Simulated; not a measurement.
## Collinear magnetic orders of KVF3

Aim: find out whether KVF3 carries moments, and which collinear order costs least.

Main program and level: unnamed code; PBEsol with U = 3.2 eV on V d; plane-wave spin-polarised DFT, collinear, PAW, self-consistent single point; PAW set soft_1.

### Step 1. Starting point

Symmetry: Pm-3m, No. 221, cubic system. Conventional cell: a = 4.131 Å, b = 4.131 Å, c = 4.131 Å, α = 90.00°, β = 90.00°, γ = 90.00°. Nearest to K lie 12 F at 2.92 Å. Nearest to V lie 6 F at 2.07 Å. F has 2 V at 2.07 Å and 4 K at 2.92 Å nearest. Farther neighbours and most contacts between anions are not listed.

### Step 2. Run 1 (ferro +)

The first start has every moment pointing the same way.

input.yaml

```yaml
crystal:
  lattice:
    - [4.131, 0.0, 0.0]
    - [0.0, 4.131, 0.0]
    - [0.0, 0.0, 4.131]
  atoms:
    - { symbol: K, position: [0.0, 0.0, 0.0] }
    - { symbol: V, position: [0.5, 0.5, 0.5], spin: 2.0 }
    - { symbol: F, position: [0.5, 0.5, 0.0] }
    - { symbol: F, position: [0.0, 0.5, 0.5] }
    - { symbol: F, position: [0.5, 0.0, 0.5] }
magnetization:
  spin_polarized: true
kpoints:
  mp_grid: { grid: [8, 8, 8] }
hamiltonian:
  xc: pbesol
  hubbard: { sites: [{ species: V, l: d, u_eff: 3.2 }] }
  pseudopotentials: { kind: paw, paw: { folder: soft_1 }, xc_functional: pbe }
scf:
  occupations: { method: fermi_dirac, width: 0.05 }
checkpoint:
  write: ground.run
  compress: false
  write_wavefunctions: false
  write_every: 100000
output:
  write_density: true
  write_potential: true
  elf: true
  volumetric_format: npy
```

On the command line:

```bash
$ dft run input.yaml --threads 4 --pin off --max-ram 8192MiB --backend cpu --events-out ev --progress --plain --runs-dir out
```

Numbers of over 12 decimals in the logs are rounded to 6 here.

The program printed:

```text
K: projections on atomic orbitals take those of the free atom [Ne] 3s2 3p6 4s1, of charge +0.00 (hamiltonian.pseudopotentials.projection_atoms); the dataset's partial waves leave at most 2.3e-7 of an orbital's norm unspanned inside its sphere
V: projections on atomic orbitals take those of the free atom [Ne] 3s2 3p6 3d3 4s2, of charge +0.00 (hamiltonian.pseudopotentials.projection_atoms); the dataset's partial waves leave at most 5.8e-7 of an orbital's norm unspanned inside its sphere
F: projections on atomic orbitals take those of the free atom [He] 2s2 2p5, of charge +0.00 (hamiltonian.pseudopotentials.projection_atoms); the dataset's partial waves leave at most 1.6e-8 of an orbital's norm unspanned inside its sphere
Engine: dft, aarch64-unknown-linux-gnu
Pseudopotentials: kind: paw
Pseudopotential: K, paw, valence charge 9, recommended cutoff 420 eV (normal), soft_1/K.paw
Pseudopotential: V, paw, valence charge 13, recommended cutoff 420 eV (normal), soft_1/V.paw
Pseudopotential: F, paw, valence charge 7, recommended cutoff 420 eV (normal), soft_1/F.paw
Functional definition: PBEsol
  exchange = pbesol_x
  correlation = pbesol_c
Crystal: 5 atoms, lattice volume = 70.496 Å³
Basis set: ecut = 420 eV, 1357 PW (Γ)
Bands: 28, of which v1, the nominal top of the filled ones, is band 22 counted from 1 (21 counted from 0)
Symmetry: 48 space group operations
Space group: Pm-3m (ITA 221), of the structure as read, at distance tolerance 4.1e-5 Å
Magnetic group: BNS 221.92 (UNI 1594), of the structure as read, at distance tolerance 4.1e-5 Å
k-points: 35 of 512
Non-local potential: K, projectors of the file, l = 0: 3, l = 1: 2, l = 2: 2
Non-local potential: V, projectors of the file, l = 0: 3, l = 1: 2, l = 2: 3, l = 3: 1
Non-local potential: F, projectors of the file, l = 0: 2, l = 1: 2, l = 2: 1
PAW form: soft (Blöchl's): semilocal exchange-correlation on the pseudo side does not see the compensation charge
PAW frozen core: K, regenerated for the run's functional, and the local potential with it (the file was generated under x = pbe(κ = 0.804, μ = 0.219515), c = pbe(β = 0.066725))
PAW frozen core: V, regenerated for the run's functional, and the local potential with it (the file was generated under x = pbe(κ = 0.804, μ = 0.219515), c = pbe(β = 0.066725))
PAW frozen core: F, regenerated for the run's functional, and the local potential with it (the file was generated under x = pbe(κ = 0.804, μ = 0.219515), c = pbe(β = 0.066725))
PAW one-centre angular grid: K, 110 points (default); XC on 64 Gauss nodes
PAW one-centre angular grid: V, 590 points (default); XC on 64 Gauss nodes
PAW one-centre angular grid: F, 110 points (default); XC on 64 Gauss nodes
Initial density: superposition of atomic densities (chi_scale 0.1, normalization cell, long waves kept (reshape's long-wave potential 0.00 eV rms))
Starting moments: Σ|m| = 2 μB on 1 of 5 sites
Initial wavefunctions: pseudopotential atomic-orbital guess
Functional: x = pbesol(κ = 0.804, μ = 0.123457), c = pbesol(β = 0.046)
SCF iter   1: F=—  HF=-6814.284176 eV  |F-HF|=—  |Δ(HF+E_count)|=         —  Δρ=1.86e-1 (↑1.86e-1 ↓1.23e-1)  dr2=6.32e1  dr2_m=1.42e0  M=3.009 μB ∫|m|=3.364 μB  β_m=1.00  ethr=3.10e-3  ⟨swp⟩=5.9  Hψ=8010  notcnv=0
preconditioner: auto → Kerker (q_TF=auto, 2.513 Å⁻¹)  [metal: Δε(μ)=0.003 eV  Ē_g=11.870 eV  σ=0.050 eV  W_gap=0.01  n_scr=18 (ndim 8)  ℏωp=25.4 eV  f_vac=0.000  D(μ)=5.02/eV (n_scr^D=56)]
spin=Collinear: Kerker preconditioning applied to the charge; magnetization (m = ρ↑ − ρ↓) channel mixes plain (no charge-response kernel on spin).
SCF iter   2: F=—  HF=-6805.566935 eV  |F-HF|=—  |Δ(HF+E_count)|=    8.72e0  Δρ=4.05e-2 (↑4.05e-2 ↓2.64e-2)  dr2=2.78e0  dr2_m=1.68e-1  M=3.000 μB ∫|m|=3.146 μB  β_m=1.00  ethr=3.10e-3  ⟨swp⟩=3.8  Hψ=5009  notcnv=0  defer=93
preconditioner: auto → Resta (q_TF=auto, 2.513 Å⁻¹)  ε∞=4.2  [insulator: Δε(μ)=0.186 eV  Ē_g=14.293 eV  σ=0.050 eV  W_gap=0.72  n_scr=18 (ndim 8)  ℏωp=25.4 eV  f_vac=0.001  D(μ)=0.30/eV (n_scr^D=0)  ε∞_Penn≈4.2]
spin=Collinear: Resta preconditioning applied to the charge; magnetization (m = ρ↑ − ρ↓) channel mixes plain (no charge-response kernel on spin).
SCF iter   3: F=—  HF=-6805.867780 eV  |F-HF|=—  |Δ(HF+E_count)|=   3.01e-1  Δρ=2.35e-2 (↑2.35e-2 ↓1.73e-2)  dr2=1.09e0  dr2_m=1.79e-2  M=3.000 μB ∫|m|=3.108 μB  β_m=1.00  ethr=3.10e-3  ⟨swp⟩=2.4  Hψ=3064  notcnv=0  defer=92
SCF iter   4: F=—  HF=-6805.917875 eV  |F-HF|=—  |Δ(HF+E_count)|=   5.01e-2  Δρ=9.15e-3 (↑9.15e-3 ↓6.58e-3)  dr2=8.66e-2  dr2_m=4.72e-3  M=3.000 μB ∫|m|=3.078 μB  β_m=0.30  ethr=2.54e-3  ⟨swp⟩=3.6  Hψ=4137  notcnv=0  defer=94
SCF iter   5: F=—  HF=-6806.132283 eV  |F-HF|=—  |Δ(HF+E_count)|=   2.14e-1  Δρ=4.52e-3 (↑4.52e-3 ↓3.12e-3)  dr2=2.21e-2  dr2_m=1.91e-3  M=3.000 μB ∫|m|=3.072 μB  β_m=1.00  ethr=2.01e-4  ⟨swp⟩=2.6  Hψ=3360  notcnv=0  defer=103
SCF iter   6: F=—  HF=-6806.247609 eV  |F-HF|=—  |Δ(HF+E_count)|=   1.15e-1  Δρ=1.49e-3 (↑1.31e-3 ↓1.49e-3)  dr2=2.95e-3  dr2_m=2.57e-5  M=3.000 μB ∫|m|=3.067 μB  β_m=0.30  ethr=5.14e-5  ⟨swp⟩=2.6  Hψ=3235  notcnv=0  defer=103
SCF iter   7: F=—  HF=-6806.298974 eV  |F-HF|=—  |Δ(HF+E_count)|=   5.14e-2  Δρ=7.57e-4 (↑7.57e-4 ↓5.60e-4)  dr2=1.01e-3  dr2_m=5.58e-5  M=3.000 μB ∫|m|=3.063 μB  β_m=0.30  ethr=6.87e-6  ⟨swp⟩=2.1  Hψ=3481  notcnv=0  defer=118
Mixer restart at iter 7: flushing history
spin-set hold released at iteration 7 (site moments contracting): the magnetisation degrees of freedom join the quasi-Newton model from the next iteration; the mixer history was flushed
SCF iter   8: F=—  HF=-6806.324688 eV  |F-HF|=—  |Δ(HF+E_count)|=   2.57e-2  Δρ=5.76e-4 (↑5.76e-4 ↓4.16e-4)  dr2=4.82e-4  dr2_m=6.45e-5  M=3.000 μB ∫|m|=3.060 μB  β_m=0.65  ethr=2.35e-6  ⟨swp⟩=2.0  Hψ=2283  notcnv=0  defer=117
SCF iter   9: F=—  HF=-6806.350664 eV  |F-HF|=—  |Δ(HF+E_count)|=   2.60e-2  Δρ=3.30e-4 (↑3.30e-4 ↓9.11e-5)  dr2=6.09e-5  dr2_m=2.32e-5  M=3.000 μB ∫|m|=3.053 μB  β_m=0.69  ethr=1.12e-6  ⟨swp⟩=2.3  Hψ=3626  notcnv=0  defer=118
SCF iter  10: F=—  HF=-6806.350673 eV  |F-HF|=—  |Δ(HF+E_count)|=   9.09e-6  Δρ=1.63e-4 (↑9.64e-5 ↓1.63e-4)  dr2=1.43e-5  dr2_m=5.31e-6  M=3.000 μB ∫|m|=3.052 μB  β_m=0.75  ethr=1.42e-7  ⟨swp⟩=2.1  Hψ=3218  notcnv=0  defer=117
SCF iter  11: F=—  HF=-6806.350676 eV  |F-HF|=—  |Δ(HF+E_count)|=   2.52e-6  Δρ=5.14e-5 (↑5.14e-5 ↓3.76e-5)  dr2=1.60e-6  dr2_m=1.03e-6  M=3.000 μB ∫|m|=3.052 μB  β_m=0.87  ethr=3.32e-8  ⟨swp⟩=2.4  Hψ=3134  notcnv=0  defer=117
SCF iter  12: F=—  HF=-6806.350677 eV  |F-HF|=—  |Δ(HF+E_count)|=   1.01e-6  Δρ=1.68e-5 (↑1.68e-5 ↓9.50e-6)  dr2=1.80e-7  dr2_m=7.84e-8  M=3.000 μB ∫|m|=3.052 μB  β_m=0.86  ethr=3.71e-9  ⟨swp⟩=2.1  Hψ=2712  notcnv=0  defer=117
iter 13 met the thresholds in force, and the SCF goes on: an eigenvalue changes by 0.33 meV, over its tolerance of 0.07 meV (output.eigenvalues, Limitations)
SCF iter  13: F=-6806.350677 eV  HF=-6806.350677 eV  |F-HF|=5.32e-9  |Δ(HF+E_count)|=   8.03e-8  Δρ=2.46e-6 (↑2.21e-6 ↓2.46e-6)  dr2=1.34e-8  dr2_m=1.32e-9  M=3.000 μB ∫|m|=3.052 μB  β_m=0.82  ethr=2.33e-10  ⟨swp⟩=7.9  Hψ=6672  notcnv=0
SCF iter  14: F=-6806.350677 eV  HF=-6806.350677 eV  |F-HF|=1.31e-10  |Δ(HF+E_count)|=  3.09e-11  Δρ=4.33e-7 (↑3.24e-7 ↓4.33e-7)  dr2=5.44e-10  dr2_m=2.13e-11  M=3.000 μB ∫|m|=3.052 μB  ethr=3.13e-11  ⟨swp⟩=1.0  Hψ=5323  notcnv=0
SCF 1 converged in 14 iterations: F = -6806.350677 eV  dr2 = 5.44e-10
  greatest PAW one-centre occupation: 0.999 electrons in one spin orbital (limit 2), on the V atom at site 1 (counted from 0), in its partial waves of l = 0
SCF converged after 14 iterations
an eigenvalue changed by more than its tolerance at an iteration that met the thresholds in force, so the SCF went on 1 time: the last check found none over its tolerance
Magnetization: 3.0000 μB (23.0000 up, 20.0000 down)
Absolute magnetization: 3.0548 μB (∫|ρ↑−ρ↓|, with the PAW one-centre terms)
Spin contamination: 0.0039 ħ² per cell (⟨S²⟩ above its minimum at these occupations)
Per-site moments (μB) at R_I (Å): [(0.00371537, 1.204936), (2.225512, 0.85201875), (0.021338, 0.85201875), (0.021338, 0.85201875), (0.021338, 0.85201875)]
Free energy (F): -6806.350677 eV
Harris-Foulkes:  -6806.350677 eV  (|F-HF|=1.31e-10)
Internal energy: -6806.350677 eV  (E = F + TS)
E sigma→0 (E₀):  -6806.350677 eV
Fermi energy:    8.683220 eV
--- Per-component energies (eV) ---
  E_band       = -414.168124
  E_kinetic    = 1143.925724
  E_local      = -3785.628114  (includes V_loc(G=0)·N_el)
  E_nonlocal   = 365.777309
  E_hartree    = 1466.257882
  E_xc         = -474.389476
  E_vxc        = -601.393142  (∫ρ·V_xc dr)
  E_hubbard    = 0.791985  (on-site DFT+U / exact-exchange correction)
  E_vhub       = -4.053428  (the Hubbard potential's part of the band-sum identity)
  E_paw        = -2459.682410  (= ΣΔE_a)
  E_vpaw       = -465.315681  (= ΣTr[D̂ρ^β])
  E_aug_tail   = 0.002983  (compensation charges beyond the density's cutoff)
  E_ewald      = -3063.791452
  E_core_change = 0.384893  (= ΣΔE_core)
  E_smearing   = -0.000000  (= −TS)
  E_closure    = -0.000000  (closes the sum)
  Σ components = -6806.350677   (vs F -6806.350677, Δ=0.00e0)
--- Band table (eV; the first three rows and the last of 70) ---
  k-point 0 ↑: bands = [... 18 lower, 2.5761, 2.5761, 6.0771, 6.0771, 6.0771, 9.6577, 10.6051, 10.6051, ... 2 higher]
  k-point 1 ↑: bands = [... 18 lower, 2.5350, 2.5350, 6.0847, 6.2203, 6.2203, 9.9065, 10.6105, 10.7902, ... 2 higher]
  k-point 2 ↑: bands = [... 18 lower, 2.4809, 2.4809, 6.1031, 6.5456, 6.5456, 10.4698, 10.6224, 11.2900, ... 2 higher]
  k-point 34 ↓: bands = [... 18 lower, 2.9820, 2.9820, 13.1139, 13.1139, 13.1139, 13.3759, 13.3759, 13.3759, ... 2 higher]
Occupation matrices written to <dir>
```

Run time: 4.2 s. Hardware: 4 threads of Arm Neoverse V2, shared host; peak memory 0.54 GiB.

Site moment by atom:

```
atom  site moment (μB)
  K1              0.00
  V2              2.23
  F3              0.02
  F4              0.02
  F5              0.02
```

The run ends ferromagnetic, with moments up to 2.23 μB.

Spin density in the ac plane at fractional y = 0.500, with atoms of V and F within 0.2 Å of it.

Ten even steps from '0' (0.0 e/Å³) to '9' (3.0 e/Å³), each cell a mean:
```
00000000000000
00000000000000
00000000000000
00000000000000
00000111110000
00000245410000
00000179510000
00000267410000
00000121210000
00000000000000
00000000000000
00000000000000
00000000000000
00000000000000
```
Columns run along a (4.1 Å), rows up along c (4.1 Å). Atoms in or near the plane, at fractional coordinates: V at (0.50, 0.50), F at (0.50, 0.00), F at (0.00, 0.50).

Valence density in the ac plane at fractional y = 0.500, with atoms of V and F within 0.2 Å of it. It is the smooth field of the valence electrons, not physical close to the nuclei.

Ten even steps from '_' (0 e/Å³) to '@' (15 e/Å³), each cell a mean:
```
__________..==++--__________
____________..::..__________
____________________________
____________________________
..__________......__________
==::______..==++--..____..--
%%==..____::%%@@++..____::++
**--______::**%%==..____..==
....________::::..________..
____________________________
____________________________
______________..____________
__________..--==::__________
__________..**%%==..________
```
Columns run along a (4.1 Å), rows up along c (4.1 Å). Atoms in or near the plane, at fractional coordinates: V at (0.50, 0.50), F at (0.50, 0.00), F at (0.00, 0.50).

ELF in the ac plane at fractional y = 0.500, with atoms of V and F within 0.2 Å of it. It is the smooth field of the valence electrons, not physical close to the nuclei.

Values, 14 rows by 14 columns, each cell a mean:
```
0.01 0.01 0.05 0.27 0.66 0.79 0.73 0.67 0.78 0.78 0.52 0.19 0.02 0.01
0.03 0.02 0.03 0.12 0.47 0.70 0.79 0.79 0.78 0.66 0.31 0.09 0.02 0.02
0.24 0.16 0.05 0.04 0.14 0.27 0.41 0.45 0.36 0.23 0.08 0.04 0.09 0.19
0.58 0.48 0.20 0.07 0.08 0.10 0.09 0.08 0.09 0.09 0.06 0.08 0.31 0.52
0.79 0.76 0.51 0.16 0.16 0.40 0.44 0.39 0.46 0.34 0.09 0.23 0.66 0.78
0.74 0.78 0.68 0.24 0.18 0.56 0.69 0.66 0.68 0.46 0.09 0.36 0.78 0.78
0.55 0.71 0.74 0.29 0.14 0.49 0.70 0.70 0.66 0.39 0.08 0.45 0.79 0.67
0.66 0.75 0.72 0.26 0.16 0.54 0.71 0.70 0.69 0.44 0.09 0.41 0.79 0.73
0.80 0.78 0.57 0.18 0.18 0.48 0.54 0.49 0.56 0.40 0.10 0.27 0.70 0.79
0.70 0.63 0.32 0.10 0.10 0.18 0.16 0.14 0.18 0.16 0.08 0.14 0.47 0.66
0.33 0.23 0.07 0.04 0.10 0.18 0.26 0.29 0.24 0.16 0.07 0.04 0.12 0.27
0.07 0.05 0.03 0.07 0.32 0.57 0.72 0.74 0.68 0.51 0.20 0.05 0.03 0.05
0.01 0.01 0.05 0.23 0.63 0.78 0.75 0.71 0.78 0.76 0.48 0.16 0.02 0.01
0.00 0.01 0.07 0.33 0.70 0.80 0.66 0.55 0.74 0.79 0.58 0.24 0.03 0.01
```
Columns run along a (4.1 Å), rows up along c (4.1 Å). Atoms in or near the plane, at fractional coordinates: V at (0.50, 0.50), F at (0.50, 0.00), F at (0.00, 0.50).

### Step 3. Run 2 (antiferro q=(1/2,1/2,1/2) +−)

Wavevectors q are in fractions of the reciprocal vectors of the first cell as typed.

Opposed moments come next; the k mesh has the same density, so that energies compare.

To compare like with like, the orbital state of the lowest run so far is carried over.

The cell is doubled to 10 atoms to hold this order.

input.yaml

```yaml
crystal:
  lattice:
    - [8.262, 0.0, 0.0]
    - [4.131, 4.131, 0.0]
    - [4.131, 0.0, 4.131]
  atoms:
    - { symbol: K, position: [0.0, 0.0, 0.0] }
    - { symbol: K, position: [0.5, 0.0, 0.0] }
    - { symbol: V, position: [0.75, 0.5, 0.5], spin: 2.0 }
    - { symbol: V, position: [0.25, 0.5, 0.5], spin: -2.0 }
    - { symbol: F, position: [0.0, 0.5, 0.0] }
    - { symbol: F, position: [0.5, 0.5, 0.0] }
    - { symbol: F, position: [0.5, 0.5, 0.5] }
    - { symbol: F, position: [0.0, 0.5, 0.5] }
    - { symbol: F, position: [0.0, 0.0, 0.5] }
    - { symbol: F, position: [0.5, 0.0, 0.5] }
magnetization:
  spin_polarized: true
kpoints:
  mp_grid: { grid: [4, 8, 8] }
hamiltonian:
  xc: pbesol
  hubbard:
    occupation_matrices:
      a1_more:
        matrix:
          - [0.1145, 0.0, 0.0, 0.0, 0.0]
          - [0.0, 0.9965, 0.0, 0.0, 0.0]
          - [0.0, 0.0, 0.9965, 0.0, 0.0]
          - [0.0, 0.0, 0.0, 0.1145, 0.0]
          - [0.0, 0.0, 0.0, 0.0, 0.9965]
      a1_less:
        matrix:
          - [0.097, 0.0, 0.0, 0.0, 0.0]
          - [0.0, 0.0369, 0.0, 0.0, 0.0]
          - [0.0, 0.0, 0.0369, 0.0, 0.0]
          - [0.0, 0.0, 0.0, 0.097, 0.0]
          - [0.0, 0.0, 0.0, 0.0, 0.0369]
    sites:
      - { site: 2, l: d, u_eff: 3.2, starting_ns: [{ spin: up, occupation_matrix: a1_more }, { spin: down, occupation_matrix: a1_less }] }
      - { site: 3, l: d, u_eff: 3.2, starting_ns: [{ spin: up, occupation_matrix: a1_less }, { spin: down, occupation_matrix: a1_more }] }
  pseudopotentials: { kind: paw, paw: { folder: soft_1 }, xc_functional: pbe }
scf:
  occupations: { method: fermi_dirac, width: 0.05 }
  lower_state_search: "off"
checkpoint:
  write: ground.run
  compress: false
  write_wavefunctions: false
  write_every: 100000
```

The program printed:

```text
[...]
Crystal: 10 atoms, lattice volume = 140.992 Å³
Basis set: ecut = 420 eV, 2733 PW (Γ)
Bands: 55, of which v1, the nominal top of the filled ones, is band 43 counted from 1 (42 counted from 0)
Symmetry: 48 space group operations
[...]
k-points: 19 of 256
[...]
Starting moments: Σ|m| = 4 μB on 2 of 10 sites
Starting magnetic order: antiferromagnet; a translation exchanges its spin sublattices: spin-degenerate at every k-point
[...]
SCF iter   1: F=—  HF=-13629.757886 eV  |F-HF|=—  |Δ(HF+E_count)|=         —  Δρ=1.39e-1 (↑1.39e-1 ↓1.39e-1)  dr2=9.60e1  dr2_m=1.70e0  M=0.000 μB ∫|m|=5.723 μB  β_m=1.00  ethr=3.10e-3  ⟨swp⟩=7.0  Hψ=4060  notcnv=0  defer=5
[...]
SCF iter  11: F=-13612.775832 eV  HF=-13612.775832 eV  |F-HF|=4.08e-8  |Δ(HF+E_count)|=   6.62e-7  Δρ=1.64e-6 (↑1.64e-6 ↓1.64e-6)  dr2=1.41e-8  dr2_m=4.19e-12  M=0.000 μB ∫|m|=6.014 μB  ethr=1.16e-10  ⟨swp⟩=10.7  Hψ=3860  notcnv=0
SCF 1 converged in 11 iterations: F = -13612.775832 eV  dr2 = 1.41e-8
[...]
SCF converged after 11 iterations
Magnetization: 0.0000 μB (43.0000 up, 43.0000 down)
Absolute magnetization: 6.0053 μB (∫|ρ↑−ρ↓|, with the PAW one-centre terms)
[...]
Per-site moments (μB) at R_I (Å): [(-2.8526156818630055e-16, 1.204936), (2.852615681863008e-16, 1.204936), (2.221561, 0.85201875), (-2.221561, 0.85201875), (3.2867636183045485e-17, 0.85201875), (-3.28676361830455e-17, 0.85201875), (-5.0992581162408677e-17, 0.85201875), (1.830655982038993e-17, 0.85201875), (4.450445378847583e-18, 0.85201875), (-4.450445378847543e-18, 0.85201875)]
Free energy (F): -13612.775832 eV
[...]
Internal energy: -13612.775832 eV  (E = F + TS)
E sigma→0 (E₀):  -13612.775832 eV
Fermi energy:    8.546267 eV
[...]
--- Specified on-site occupations, and those of the state reported ---
  electrons in the specified blocks: 7.0464 specified, 7.0602 found
  site 2 (l=d) ↓: largest change of an orbital's occupation 0.0034; electrons 0.3047 specified, 0.3109 found; spectral distance 0.0064
  site 3 (l=d) ↑: largest change of an orbital's occupation 0.0034; electrons 0.3047 specified, 0.3109 found; spectral distance 0.0064
[...]
Occupation matrices written to <dir>
```

The job ended after 3.6 s (4 threads; peak memory 0.76 GiB).

Site moment by atom:

```
atom  site moment (μB)
  K1              0.00
  K2              0.00
  V3              2.22
  V4             -2.22
  F5              0.00
  F6              0.00
  F7              0.00
  F8              0.00
  F9              0.00
 F10              0.00
```

The run ends antiferromagnetic, with moments up to 2.22 μB, 7.45 meV an atom below the first run in free energy.

[end of part 1 of 2]

[Logs and program files are shortened in this print: banners, set-up blocks, solver, clock and traceback lines can be left out without a mark of their own.]

[Logs are printed without paths, hosts, clocks, repeated set-up lines and the standing remarks that a program may print on its own settings, such as how far it seeks lower states.]

[Hosts, paths, dates, database ids (printed as entryN), source tags and the programs' standing remarks are cut or masked in the printed files.]

[Where a cell is said to come from a database of computed structures, the database is the Materials Project.]
